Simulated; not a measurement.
Whose spectrum is this?

Method: revPBE, independent particles, without spin-orbit coupling, line width 0.15 eV (Gaussian); metals get a typed carrier damping. The response is along the first axis of the cell.

E (eV), Im ε and a bar:
```
     0.00       0.00 
     0.25       0.07 
     0.50       0.84 ##
     0.75       3.21 ######
     1.00       8.18 ###############
     1.25      10.59 ####################
     1.50       8.81 #################
     1.75      15.98 ##############################
     2.00       7.68 ##############
     2.25       6.68 #############
     2.50       7.31 ##############
     2.75       3.57 #######
     3.00       3.92 #######
     3.25       4.40 ########
     3.50       4.10 ########
     3.75       4.04 ########
     4.00       3.05 ######
     4.25       3.01 ######
     4.50       4.37 ########
     4.75       7.34 ##############
     5.00       8.71 ################
     5.25       7.83 ###############
     5.50       7.70 ##############
     5.75       5.73 ###########
     6.00       4.51 ########
     6.25       3.46 #######
     6.50       2.46 #####
     6.75       2.08 ####
     7.00       2.14 ####
     7.25       2.95 ######
     7.50       3.68 #######
     7.75       4.32 ########
     8.00       5.20 ##########
     8.25       4.24 ########
     8.50       3.52 #######
     8.75       3.21 ######
     9.00       2.76 #####
     9.25       2.47 #####
     9.50       2.69 #####
     9.75       2.81 #####
    10.00       2.70 #####
    10.25       2.22 ####
    10.50       1.91 ####
    10.75       1.79 ###
    11.00       1.78 ###
    11.25       1.60 ###
    11.50       1.49 ###
    11.75       1.48 ###
    12.00       1.46 ###
```

Task: To which candidate does it belong?
A. CuRhS2 (R-3m)
B. PbSO (Pmn2_1)
C. MgH2S2 (P-3m1)
D. Mg3CuN (Pm-3m)

Result: B. PbSO (Pmn2_1): least direct gap 0.39 eV, ε∞ = 12.90 along the first axis, strongest peak along the first axis at 1.78 eV. The others: CuRhS2 (R-3m), least direct gap 1.07 eV, ε∞ = 14.33 along the first axis, strongest peak along the first axis at 2.38 eV; MgH2S2 (P-3m1), least direct gap 3.73 eV, ε∞ = 3.86 along the first axis, strongest peak along the first axis at 5.99 eV; Mg3CuN (Pm-3m), a metal, with a Drude term, main peak of the conductivity above 1 eV at 5.18 eV.

Cells made by substitution are models, which may or may not match a known phase.

Measured cost of this study's runs, whether or not they are used above (cutoff 420 eV), on shared hosts:

| run | level | formula | atoms | k-mesh | dense mesh | hardware | wall time |
| --- | --- | --- | --- | --- | --- | --- | --- |
| cell relaxation | PBE | PbSO | 6 | 4×4×6 | – | 2 threads of Arm Neoverse V2 | 5.7 min |
| SCF and bands | PBE | PbSO | 6 | 3×5×6 | – | 2 threads of Arm Neoverse V2 | 20 s |
| SCF and optical response | revPBE | PbSO | 6 | 3×5×6 | 3×5×7 | 2 threads of Arm Neoverse V2 | 5.1 min |
| cell relaxation | PBE | CuRhS2 | 4 | 7×7×7 | – | 2 threads of Arm Neoverse V2 | 12 s |
| SCF and bands | PBE | CuRhS2 | 4 | 7×7×7 | – | 2 threads of Arm Neoverse V2 | 4.7 s |
| SCF and optical response | revPBE | CuRhS2 | 4 | 7×7×7 | 10×10×10 | 2 threads of Arm Neoverse V2 | 3.6 min |
| SCF and bands | PBE | MgH2S2 | 5 | 7×7×4 | – | 2 threads of Arm Neoverse V1 | 3.1 s |
| SCF and optical response | revPBE | MgH2S2 | 5 | 7×7×4 | 7×7×4 | 2 threads of Arm Neoverse V1 | 81 s |
| cell relaxation | PBE | Mg3CuN | 5 | 6×6×6 | – | 2 threads of Arm Neoverse V2 | 8.6 s |
| SCF and bands | PBE | Mg3CuN | 5 | 5×5×5 | – | 2 threads of Arm Neoverse V2 | 2.4 s |
| SCF and optical response | revPBE | Mg3CuN | 5 | 7×7×7 | 8×8×8 | 2 threads of Arm Neoverse V2 | 60 s |

[Logs are printed without paths, hosts, clocks, repeated set-up lines and the standing remarks that a program may print on its own settings, such as how far it seeks lower states.]
